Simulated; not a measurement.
# EuAl2Ge2: which magnetic order is lowest

A self-consistent run ends on one state, which hangs on the start. Several orders of EuAl2Ge2 are therefore started and their energies compared.

Program: an electronic-structure code. Level of theory: PBE with U = 6 eV on Eu f; plane-wave spin-polarised DFT, collinear, default PAW files, self-consistent single point. Results are calculated unless marked as measured.

**Measured values to reproduce.**

“Anisotropic magnetism and electronic structure of trigonal EuAl2Ge2 single crystals” (2023, arxiv:2301.09613) reports for EuAl2Ge2, trigonal CaAl2Si2-type, by isothermal magnetization (flux-grown single crystal, 2 K): moment (saturation moment per Eu) 7 ± 0.5 μB [field-saturated moment from magnetization, not the zero-field ordered moment].

### 1. The starting structure

Symmetry: P-3m1, No. 164, trigonal system. The conventional cell has a = 4.214 Å, b = 4.214 Å, c = 7.320 Å, α = 90.00°, β = 90.00°, γ = 120.00°. Eu has 6 Ge at 3.13 Å nearest. Nearest to Al lie 4 Ge at 2.53 to 2.71 Å. Nearest to Ge lie 4 Al at 2.53 to 2.71 Å and 3 Eu at 3.13 Å. Farther neighbours are not listed.

### 2. Start 1: ferro +

A self-consistent run from these starting moments shows which magnetic state they lead to.

All moments start parallel, the simplest order.

Contents of input.yaml:

```yaml
crystal:
  lattice:
    - [4.214, 0.0, 0.0]
    - [-2.107, 3.6494310515, 0.0]
    - [0.0, 0.0, 7.32]
  atoms:
    - { symbol: Eu, position: [0.0, 0.0, 0.0], spin: 7.0 }
    - { symbol: Al, position: [0.3333333333, 0.6666666667, 0.6383] }
    - { symbol: Al, position: [0.6666666667, 0.3333333333, 0.3617] }
    - { symbol: Ge, position: [0.3333333333, 0.6666666667, 0.2684] }
    - { symbol: Ge, position: [0.6666666667, 0.3333333333, 0.7316] }
magnetization:
  spin_polarized: true
kpoints:
  mp_grid: { grid: [10, 10, 6] }
hamiltonian:
  xc: pbe
  hubbard: { sites: [{ species: Eu, l: f, u_eff: 6.0 }] }
scf:
  occupations: { method: fermi_dirac, width: 0.05 }
  lower_state_search: "off"
checkpoint:
  write: ground.run
  compress: false
  write_wavefunctions: false
  write_every: 100000
output:
  write_density: true
  write_potential: true
  elf: true
  volumetric_format: npy
```

On the command line:

```console
> dft run input.yaml --threads 4 --pin off --max-ram 8192MiB --backend cpu --events-out ev --progress --plain --runs-dir out
```

Numbers of over 12 decimals in the logs are rounded to 6 here.

The program printed:

```text
Eu: projections on atomic orbitals take those of the free atom [Kr 4d10] 4f7 5s2 5p6 5d0 6s2, of charge +0.00 (hamiltonian.pseudopotentials.projection_atoms); the dataset's partial waves leave at most 1.0e-3 of an orbital's norm unspanned inside its sphere
Al: projections on atomic orbitals take those of the free atom [Ne] 3s2 3p1, of charge +0.00 (hamiltonian.pseudopotentials.projection_atoms); the dataset's partial waves leave at most 3.3e-8 of an orbital's norm unspanned inside its sphere
Ge: projections on atomic orbitals take those of the free atom [Ar] 3d10 4s2 4p2, of charge +0.00 (hamiltonian.pseudopotentials.projection_atoms); the dataset's partial waves leave at most 1.2e-6 of an orbital's norm unspanned inside its sphere
Engine: dft, aarch64-unknown-linux-gnu
Pseudopotentials: kind: paw
Pseudopotential: Eu, paw, valence charge 17, recommended cutoff 420 eV (normal), Eu.paw
Pseudopotential: Al, paw, valence charge 3, recommended cutoff 420 eV (normal), Al.paw
Pseudopotential: Ge, paw, valence charge 14, recommended cutoff 420 eV (normal), Ge.paw
Functional definition: PBE
  parameter kappa = 0.804
  parameter beta = 0.066725
  exchange = pbe_x(kappa = kappa, mu = beta*pi^2/3)
  correlation = pbe_c(beta = beta)
Crystal: 5 atoms, lattice volume = 112.572 Å³
Basis set: ecut = 420 eV, 2203 PW (Γ)
Bands: 35, of which v1, the nominal top of the filled ones, is band 26 counted from 1 (25 counted from 0)
Symmetry: 12 space group operations
Space group: P-3m1 (ITA 164), of the structure as read, at distance tolerance 4.8e-5 Å
Magnetic group: BNS 164.85 (UNI 1315), of the structure as read, at distance tolerance 4.8e-5 Å
k-points: 72 of 600
Non-local potential: Eu, projectors of the file, l = 0: 3, l = 1: 2, l = 2: 2, l = 3: 3
Non-local potential: Al, projectors of the file, l = 0: 2, l = 1: 2, l = 2: 1
Non-local potential: Ge, projectors of the file, l = 0: 2, l = 1: 2, l = 2: 3, l = 3: 1
PAW form: soft (Blöchl's): semilocal exchange-correlation on the pseudo side does not see the compensation charge
PAW one-centre angular grid: Eu, 590 points (default); XC on 64 Gauss nodes
PAW one-centre angular grid: Al, 110 points (default); XC on 64 Gauss nodes
PAW one-centre angular grid: Ge, 590 points (default); XC on 64 Gauss nodes
Initial density: superposition of atomic densities (chi_scale 0.1, normalization cell)
Starting moments: Σ|m| = 7 μB on 1 of 5 sites
Initial wavefunctions: pseudopotential atomic-orbital guess
Functional: x = pbe(κ = 0.804, μ = 0.219515), c = pbe(β = 0.066725)
SCF iter   1: F=—  HF=-18431.606343 eV  |F-HF|=—  |Δ(HF+E_count)|=         —  Δρ=1.92e-1 (↑1.92e-1 ↓1.47e-1)  dr2=3.93e0  dr2_m=2.93e1  M=7.103 μB ∫|m|=7.562 μB  β_m=1.00  ethr=3.10e-3  ⟨swp⟩=6.6  Hψ=21658  notcnv=0
preconditioner: auto → Kerker (q_TF=auto, 2.391 Å⁻¹)  [metal: Δε(μ)=0.030 eV  Ē_g=17.510 eV  σ=0.050 eV  W_gap=0.14  n_scr=22 (ndim 8)  ℏωp=24.5 eV  f_vac=0.000  D(μ)=0.61/eV (n_scr^D=2)]
spin=Collinear: Kerker preconditioning applied to the charge; magnetization (m = ρ↑ − ρ↓) channel mixes plain (no charge-response kernel on spin).
SCF iter   2: F=—  HF=-18424.426788 eV  |F-HF|=—  |Δ(HF+E_count)|=    7.18e0  Δρ=3.50e-2 (↑3.50e-2 ↓1.87e-2)  dr2=1.56e0  dr2_m=5.50e-1  M=7.035 μB ∫|m|=7.363 μB  β_m=1.00  ethr=3.10e-3  ⟨swp⟩=3.1  Hψ=13170  notcnv=0  defer=412
SCF iter   3: F=—  HF=-18426.882547 eV  |F-HF|=—  |Δ(HF+E_count)|=    2.46e0  Δρ=8.20e-3 (↑8.20e-3 ↓7.03e-3)  dr2=4.27e-1  dr2_m=4.00e-3  M=7.023 μB ∫|m|=7.274 μB  β_m=1.00  ethr=3.06e-3  ⟨swp⟩=3.2  Hψ=8269  notcnv=0  defer=416
SCF iter   4: F=—  HF=-18429.688659 eV  |F-HF|=—  |Δ(HF+E_count)|=    2.81e0  Δρ=5.78e-3 (↑5.78e-3 ↓3.05e-3)  dr2=3.16e-2  dr2_m=1.12e-2  M=7.020 μB ∫|m|=7.243 μB  β_m=0.30  ethr=8.37e-4  ⟨swp⟩=3.5  Hψ=10491  notcnv=0  defer=403
SCF iter   5: F=—  HF=-18431.855378 eV  |F-HF|=—  |Δ(HF+E_count)|=    2.17e0  Δρ=4.56e-3 (↑1.99e-3 ↓4.56e-3)  dr2=2.14e-2  dr2_m=8.29e-3  M=7.023 μB ∫|m|=7.242 μB  β_m=1.00  ethr=6.20e-5  ⟨swp⟩=2.7  Hψ=11719  notcnv=0  defer=367
SCF iter   6: F=—  HF=-18432.622769 eV  |F-HF|=—  |Δ(HF+E_count)|=   7.67e-1  Δρ=8.05e-3 (↑8.05e-3 ↓1.14e-3)  dr2=4.96e-2  dr2_m=2.04e-2  M=7.015 μB ∫|m|=7.215 μB  β_m=0.30  ethr=4.19e-5  ⟨swp⟩=3.4  Hψ=10565  notcnv=0  defer=365
SCF iter   7: F=—  HF=-18432.977005 eV  |F-HF|=—  |Δ(HF+E_count)|=   3.54e-1  Δρ=1.70e-3 (↑1.68e-3 ↓1.70e-3)  dr2=1.42e-3  dr2_m=2.47e-3  M=7.021 μB ∫|m|=7.230 μB  β_m=1.00  ethr=4.19e-5  ⟨swp⟩=2.6  Hψ=10136  notcnv=0  defer=363
SCF iter   8: F=—  HF=-18433.146443 eV  |F-HF|=—  |Δ(HF+E_count)|=   1.69e-1  Δρ=1.24e-3 (↑1.24e-3 ↓7.38e-4)  dr2=2.35e-3  dr2_m=2.41e-4  M=7.023 μB ∫|m|=7.233 μB  β_m=1.00  ethr=2.79e-6  ⟨swp⟩=2.0  Hψ=9016  notcnv=0  defer=361
SCF iter   9: F=—  HF=-18433.214894 eV  |F-HF|=—  |Δ(HF+E_count)|=   6.85e-2  Δρ=3.94e-4 (↑2.82e-4 ↓3.94e-4)  dr2=3.27e-4  dr2_m=3.38e-5  M=7.022 μB ∫|m|=7.230 μB  β_m=1.00  ethr=2.79e-6  ⟨swp⟩=2.0  Hψ=9113  notcnv=0  defer=361
SCF iter  10: F=—  HF=-18433.247854 eV  |F-HF|=—  |Δ(HF+E_count)|=   3.30e-2  Δρ=7.29e-4 (↑7.29e-4 ↓1.50e-4)  dr2=2.77e-4  dr2_m=1.96e-4  M=7.022 μB ∫|m|=7.229 μB  β_m=0.30  ethr=6.41e-7  ⟨swp⟩=2.1  Hψ=8959  notcnv=0  defer=361
SCF iter  11: F=—  HF=-18433.263828 eV  |F-HF|=—  |Δ(HF+E_count)|=   1.60e-2  Δρ=3.00e-4 (↑3.00e-4 ↓2.11e-4)  dr2=1.26e-5  dr2_m=6.64e-5  M=7.023 μB ∫|m|=7.229 μB  β_m=0.30  ethr=5.42e-7  ⟨swp⟩=2.0  Hψ=8344  notcnv=0  defer=361
Mixer restart at iter 11: flushing history
spin-set hold released at iteration 11 (settled: charge residual and site-moment steps within their bounds): the magnetisation degrees of freedom join the quasi-Newton model from the next iteration; the mixer history was flushed
SCF iter  12: F=—  HF=-18433.271889 eV  |F-HF|=—  |Δ(HF+E_count)|=   8.06e-3  Δρ=2.40e-4 (↑2.08e-4 ↓2.40e-4)  dr2=1.25e-5  dr2_m=5.10e-5  M=7.023 μB ∫|m|=7.229 μB  β_m=0.65  ethr=2.46e-8  ⟨swp⟩=3.0  Hψ=10770  notcnv=0  defer=361
SCF iter  13: F=—  HF=-18433.280171 eV  |F-HF|=—  |Δ(HF+E_count)|=   8.28e-3  Δρ=4.50e-4 (↑4.50e-4 ↓9.65e-5)  dr2=1.11e-4  dr2_m=7.63e-5  M=7.022 μB ∫|m|=7.228 μB  β_m=0.55  ethr=2.45e-8  ⟨swp⟩=3.0  Hψ=12432  notcnv=0  defer=361
SCF iter  14: F=—  HF=-18433.280114 eV  |F-HF|=—  |Δ(HF+E_count)|=   5.71e-5  Δρ=1.12e-4 (↑1.12e-4 ↓8.59e-5)  dr2=1.11e-6  dr2_m=1.00e-5  M=7.023 μB ∫|m|=7.228 μB  β_m=0.77  ethr=2.45e-8  ⟨swp⟩=2.2  Hψ=8556  notcnv=0  defer=358
SCF iter  15: F=—  HF=-18433.280122 eV  |F-HF|=—  |Δ(HF+E_count)|=   8.09e-6  Δρ=3.74e-5 (↑3.74e-5 ↓1.37e-5)  dr2=7.07e-7  dr2_m=6.48e-7  M=7.023 μB ∫|m|=7.229 μB  β_m=0.89  ethr=2.17e-9  ⟨swp⟩=2.0  Hψ=8416  notcnv=0  defer=358
iter 16 met the thresholds in force, and the SCF goes on: an eigenvalue changes by 0.97 meV, over its tolerance of 0.50 meV (output.eigenvalues, Limitations)
SCF iter  16: F=-18433.280122 eV  HF=-18433.280122 eV  |F-HF|=7.44e-8  |Δ(HF+E_count)|=   2.36e-8  Δρ=2.66e-6 (↑2.66e-6 ↓2.66e-6)  dr2=7.26e-8  dr2_m=3.68e-10  M=7.023 μB ∫|m|=7.229 μB  β_m=0.79  ethr=1.96e-10  ⟨swp⟩=11.8  Hψ=25346  notcnv=0
SCF iter  17: F=-18433.280122 eV  HF=-18433.280122 eV  |F-HF|=2.07e-8  |Δ(HF+E_count)|=   1.64e-8  Δρ=1.67e-6 (↑1.67e-6 ↓1.43e-6)  dr2=3.88e-8  dr2_m=2.76e-10  M=7.023 μB ∫|m|=7.229 μB  ethr=1.42e-10  ⟨swp⟩=1.1  Hψ=12573  notcnv=0
SCF 1 converged in 17 iterations: F = -18433.280122 eV  dr2 = 3.88e-8
  greatest PAW one-centre occupation: 1.000 electrons in one spin orbital (limit 2), on the Eu atom at site 0 (counted from 0), in its partial waves of l = 0
SCF converged after 17 iterations
an eigenvalue changed by more than its tolerance at an iteration that met the thresholds in force, so the SCF went on 1 time: the last check found none over its tolerance
Magnetization: 7.0227 μB (29.0113 up, 21.9887 down)
Absolute magnetization: 7.2281 μB (∫|ρ↑−ρ↓|, with the PAW one-centre terms)
Spin contamination: 0.0347 ħ² per cell (⟨S²⟩ above its minimum at these occupations)
Per-site moments (μB) at R_I (Å): [(6.895164, 1.289962), (-0.00852624, 1.042385), (-0.00852624, 1.042385), (-0.023490, 1.042385), (-0.023490, 1.042385)]
Free energy (F): -18433.280122 eV
Harris-Foulkes:  -18433.280122 eV  (|F-HF|=2.07e-8)
Internal energy: -18433.274972 eV  (E = F + TS)
E sigma→0 (E₀):  -18433.277547 eV
Entropy (-TS):   -0.005150 eV (-1.030 meV/atom)
Fermi energy:    8.997646 eV
--- Per-component energies (eV) ---
  E_band       = -289.535017
  E_kinetic    = 620.995140
  E_local      = -7439.881852  (includes V_loc(G=0)·N_el)
  E_nonlocal   = 1335.440817
  E_hartree    = 3232.266688
  E_xc         = -408.360266
  E_vxc        = -390.845760  (∫ρ·V_xc dr)
  E_hubbard    = 0.152109  (on-site DFT+U / exact-exchange correction)
  E_vhub       = -20.608622  (the Hubbard potential's part of the band-sum identity)
  E_paw        = -11364.893733  (= ΣΔE_a)
  E_vpaw       = -859.162374  (= ΣTr[D̂ρ^β])
  E_aug_tail   = 0.000617  (compensation charges beyond the density's cutoff)
  E_ewald      = -4408.994492
  E_smearing   = -0.005150  (= −TS)
  E_closure    = -0.000000  (closes the sum)
  Σ components = -18433.280122   (vs F -18433.280122, Δ=0.00e0)
--- Band table (eV; the first three rows and the last of 144) ---
  k-point 0 ↑: bands = [... 22 lower, 7.0123, 7.0973, 7.6049, 7.6049, 9.0446, 9.4013, 9.4013, 9.9547, ... 5 higher]
  k-point 1 ↑: bands = [... 22 lower, 7.0132, 7.0973, 7.6919, 7.6919, 8.5518, 9.1700, 9.1700, 9.2934, ... 5 higher]
  k-point 2 ↑: bands = [... 22 lower, 7.0148, 7.0973, 7.5454, 7.9296, 7.9296, 8.7238, 8.7238, 9.2278, ... 5 higher]
  k-point 71 ↓: bands = [... 22 lower, 10.5218, 10.5538, 12.5290, 13.2434, 13.4010, 13.9104, 14.5611, 14.7038, ... 5 higher]
Occupation matrices written to <dir>
```

Run time: 20 s. Hardware: 4 threads of Arm Neoverse V1, shared host; peak memory 0.83 GiB.

In the SCF lines HF is the Harris–Foulkes energy and dr2 the Hartree energy of the density residual, in eV; the loop may stop once dr2 is under the threshold and the program's other checks hold. Hψ counts applications of the Hamiltonian.

Site moment by atom:

| atom | site moment (μB) |
| --- | --- |
| Eu1 | 6.90 |
| Al2 | -0.01 |
| Al3 | -0.01 |
| Ge4 | -0.02 |
| Ge5 | -0.02 |

The run ends ferromagnetic, with moments up to 6.90 μB.

Spin density in the ac plane at fractional y = 0.333, with atoms of Al and Ge within 0.2 Å of it.

Values in units of 1e-2 e/Å³, 24 rows by 14 columns, each cell a mean:
```
 1.9  2.8  3.5  3.0  2.0  1.3  0.8  0.5  0.4  0.3  0.3  0.5  0.7  1.1
 1.4  2.0  2.3  2.1  1.5  1.0  0.6  0.3  0.1  0.0  0.1  0.2  0.5  0.9
 0.9  1.1  1.3  1.2  1.0  0.6  0.3 -0.1 -0.4 -0.6 -0.5 -0.2  0.2  0.5
 0.5  0.7  0.8  0.8  0.6  0.3  0.0 -0.5 -0.8 -1.0 -0.9 -0.6 -0.1  0.2
 0.3  0.4  0.5  0.5  0.3  0.1 -0.3 -0.7 -0.7 -0.6 -0.7 -0.7 -0.4  0.0
 0.1  0.2  0.3  0.3  0.1 -0.1 -0.4 -0.5 -0.1  0.4  0.1 -0.5 -0.5 -0.2
-0.1  0.1  0.2  0.1  0.0 -0.2 -0.4 -0.3  0.0  0.4  0.1 -0.3 -0.4 -0.3
-0.1  0.0  0.1  0.0 -0.1 -0.2 -0.3 -0.3 -0.1 -0.1 -0.1 -0.2 -0.3 -0.3
-0.1  0.0  0.0  0.0 -0.1 -0.2 -0.3 -0.2 -0.2 -0.1 -0.1 -0.2 -0.3 -0.2
-0.1  0.0  0.0  0.0 -0.1 -0.1 -0.2 -0.2 -0.2 -0.2 -0.2 -0.2 -0.2 -0.2
-0.1  0.0  0.0  0.0  0.0 -0.1 -0.1 -0.1 -0.1 -0.1 -0.1 -0.1 -0.1 -0.1
 0.0  0.0  0.0  0.0  0.0 -0.1 -0.1 -0.1 -0.1 -0.1 -0.1 -0.1 -0.1 -0.1
-0.1  0.0  0.0  0.0 -0.1 -0.1 -0.1 -0.1  0.0  0.0  0.0  0.0 -0.1 -0.1
-0.1 -0.1  0.0 -0.1 -0.1 -0.1 -0.1 -0.1  0.0  0.0  0.0  0.0 -0.1 -0.1
-0.1 -0.1  0.0 -0.1 -0.1 -0.2 -0.2 -0.1  0.0  0.0  0.0 -0.1 -0.2 -0.2
-0.1 -0.1  0.0  0.0 -0.1 -0.2 -0.3 -0.2 -0.1  0.0  0.0 -0.1 -0.2 -0.2
-0.1  0.0  0.0  0.0 -0.1 -0.2 -0.2 -0.2 -0.1  0.0 -0.1 -0.2 -0.2 -0.2
 0.0  0.1  0.1  0.1  0.0 -0.1 -0.1 -0.1 -0.1  0.0  0.0 -0.1 -0.1 -0.1
 0.2  0.2  0.3  0.3  0.2  0.1  0.1  0.0  0.1  0.1  0.1  0.1  0.1  0.1
 0.4  0.5  0.6  0.5  0.4  0.3  0.3  0.2  0.2  0.2  0.2  0.2  0.3  0.3
 0.8  0.9  1.1  1.0  0.8  0.6  0.5  0.4  0.4  0.4  0.4  0.4  0.5  0.6
 1.2  1.6  1.8  1.7  1.3  0.9  0.7  0.5  0.5  0.5  0.5  0.5  0.6  0.8
 1.8  2.6  3.2  2.8  1.9  1.2  0.9  0.6  0.5  0.5  0.5  0.6  0.8  1.1
 2.1  3.2  4.0  3.4  2.3  1.4  0.9  0.6  0.5  0.5  0.5  0.6  0.8  1.2
```
Columns run along a (4.2 Å), rows up along c (7.3 Å). Atoms in or near the plane, at fractional coordinates: Al at (0.67, 0.36), Ge at (0.67, 0.73).

Valence density in the ac plane at fractional y = 0.333, with atoms of Al and Ge within 0.2 Å of it. It is the smooth field of the valence electrons, not physical close to the nuclei.

Ten steps, logarithmic in the rise over the least value, from '0' (0 e/Å³) to '9' (37 e/Å³), each cell a mean:
```
00000000000000
00000000000000
00000000111000
00000001222110
00000012465310
00000113798421
00000114798521
00000112576311
00000011232110
00000001111100
00000000111000
00000000000000
00000000000000
00000000000000
00000000000000
00000000000000
00000000000000
00000000000000
00000000000000
00000000000000
00000000000000
00000000000000
00000000000000
00100000000000
```
Columns run along a (4.2 Å), rows up along c (7.3 Å). Atoms in or near the plane, at fractional coordinates: Al at (0.67, 0.36), Ge at (0.67, 0.73).

ELF in the ac plane at fractional y = 0.333, with atoms of Al and Ge within 0.2 Å of it. It is the smooth field of the valence electrons, not physical close to the nuclei.

Ten even steps from '_' (0.02) to '@' (0.75), each cell a mean:
```
..::::::..__..--++****==..__
__......__..--**%%@@%%##==..
..______..--**%%%%%%%%%%##==
--......::**####**++++**##**
**==::--++####++--..::==**%%
%%**==++##%%**--______::++##
%%##++**%%%%**--______::++%%
%%##++**%%%%**==::__..--**%%
##**==++##%%##++==--==++**%%
++==--==++**####******######
==--::--==++**%%%%@@%%%%##++
----::----==++##@@@@@@%%**==
==--------==++************++
++======++****--..____::++**
##**++++**####::__::....**%%
%%##****##@@@@==__::..::%%@@
%%##**##%%@@@@**::__..++@@@@
%%##**##%%@@@@%%++::==##@@@@
####****########**++++**####
++++==++++++++++========++++
::::::::::::::::::::::::::::
............................
....::::..______......______
..::--::..____..::--::..____
```
Columns run along a (4.2 Å), rows up along c (7.3 Å). Atoms in or near the plane, at fractional coordinates: Al at (0.67, 0.36), Ge at (0.67, 0.73).

(Part 1 of 2 ends here.)

[Logs and program files are shortened in this print: banners, set-up blocks, solver, clock and traceback lines can be left out without a mark of their own.]

[Logs are printed without paths, hosts, clocks, repeated set-up lines and the standing remarks that a program may print on its own settings, such as how far it seeks lower states.]

[Hosts, paths, dates, database ids (printed as entryN), source tags and the programs' standing remarks are cut or masked in the printed files.]

[Where a cell is said to come from a database of computed structures, the database is the Materials Project.]
